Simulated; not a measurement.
Computed results, one entry a study.

## Electron–phonon scattering in CeBRh3 (Pm-3m)

It takes space group Pm-3m (No. 221, cubic). The conventional cell has a = 4.232 Å, b = 4.232 Å, c = 4.232 Å, α = 90.00°, β = 90.00°, γ = 90.00°. Ce has 12 Rh at 2.99 Å and 8 B at 3.66 Å nearest. Nearest to B lie 6 Rh at 2.12 Å and 8 Ce at 3.66 Å. Nearest to Rh lie 2 B at 2.12 Å and 4 Ce at 2.99 Å and 8 Rh at 2.99 Å. Farther neighbours are not listed.

```xyz
5
Lattice="4.2315 0.0000 0.0000 0.0000 4.2315 0.0000 0.0000 0.0000 4.2315" Properties=species:S:1:pos:R:3 pbc="T T T"
Ce    0.0000    0.0000    0.0000
B     2.1158    2.1158    2.1158
Rh    0.0000    2.1158    2.1158
Rh    2.1158    0.0000    2.1158
Rh    2.1158    2.1158    0.0000
```

- method: DFT PBEsol, scalar-relativistic, plane waves, PAW, the trivalent lanthanide norm-conserving with 4f in the core; PAW set nc+soft_1
- program: unnamed code
- settings of one run: cutoff 653.073 eV, 6×6×6 k-mesh, Methfessel-Paxton occupations, smearing width 0.2 eV, 12×12×12 scattering mesh, 2×2×2 q-mesh, PAW set nc+soft 1
- cost: 5 runs, 10 min in all on 8 threads of Arm Neoverse V1, shared host (the runs of this entry)
- notes: The files freeze the 4f shell of Ce into the core, so its moment is left out. The program’s warnings: mixed PAW set. The resistivity is not converged: the component that moves most changes by 18 % between the two finest meshes at 300 K. In the run quoted no mode is imaginary at the wavevectors of the 2×2×2 mesh; wavevectors off that mesh are interpolated. Only scattering by harmonic phonons counts; impurities, grain boundaries and thermal expansion are left out. The 4f shell is frozen in the core as a trivalent ion, so 4f moments, their disorder scattering and any valence change are absent. In some cerium compounds the valence is mixed, which this core cannot show.
- run: PBEsol, q 2×2×2, k 6×6×6, scattering 12×12×12 (scattering mesh 12×12×12)
- coupling constant λ: 0.259
- log mean phonon energy ħω_log: 15.5 meV
- states at the Fermi level: 2.11 states/eV/spin/cell
- resistivity at 300 K: 19.9 μΩ cm
- Drude plasma energy: 3.95 eV
- resistivity times mean free path: 12.3 × 10⁻¹⁶ Ω m²
- Hall coefficient at 300 K: 53 × 10⁻¹¹ m³/C
- change between its two finest scattering meshes: λ 20 %, resistivity at 300 K 18 %
- time of that run: 4.4 min

On the last rung that gave a resistivity at the base settings (q 2×2×2, k 6×6×6, scattering 12×12×12), CeBRh3 (Pm-3m) has λ = 0.26 and a phonon-limited resistivity of 19.9 μΩ cm at 300 K. The Sommerfeld coefficient follows from γ = (π²/3) k_B² N(E_F)(1 + λ) with both spins counted, 12.5 with the factor and 9.95 without (mJ/(mol K²), run with scattering mesh 12×12×12).

[Logs are printed without paths, hosts, clocks, repeated set-up lines and the standing remarks that a program may print on its own settings, such as how far it seeks lower states.]

[Hosts, paths, dates, database ids (printed as entryN), source tags and the programs' standing remarks are cut or masked in the printed files.]
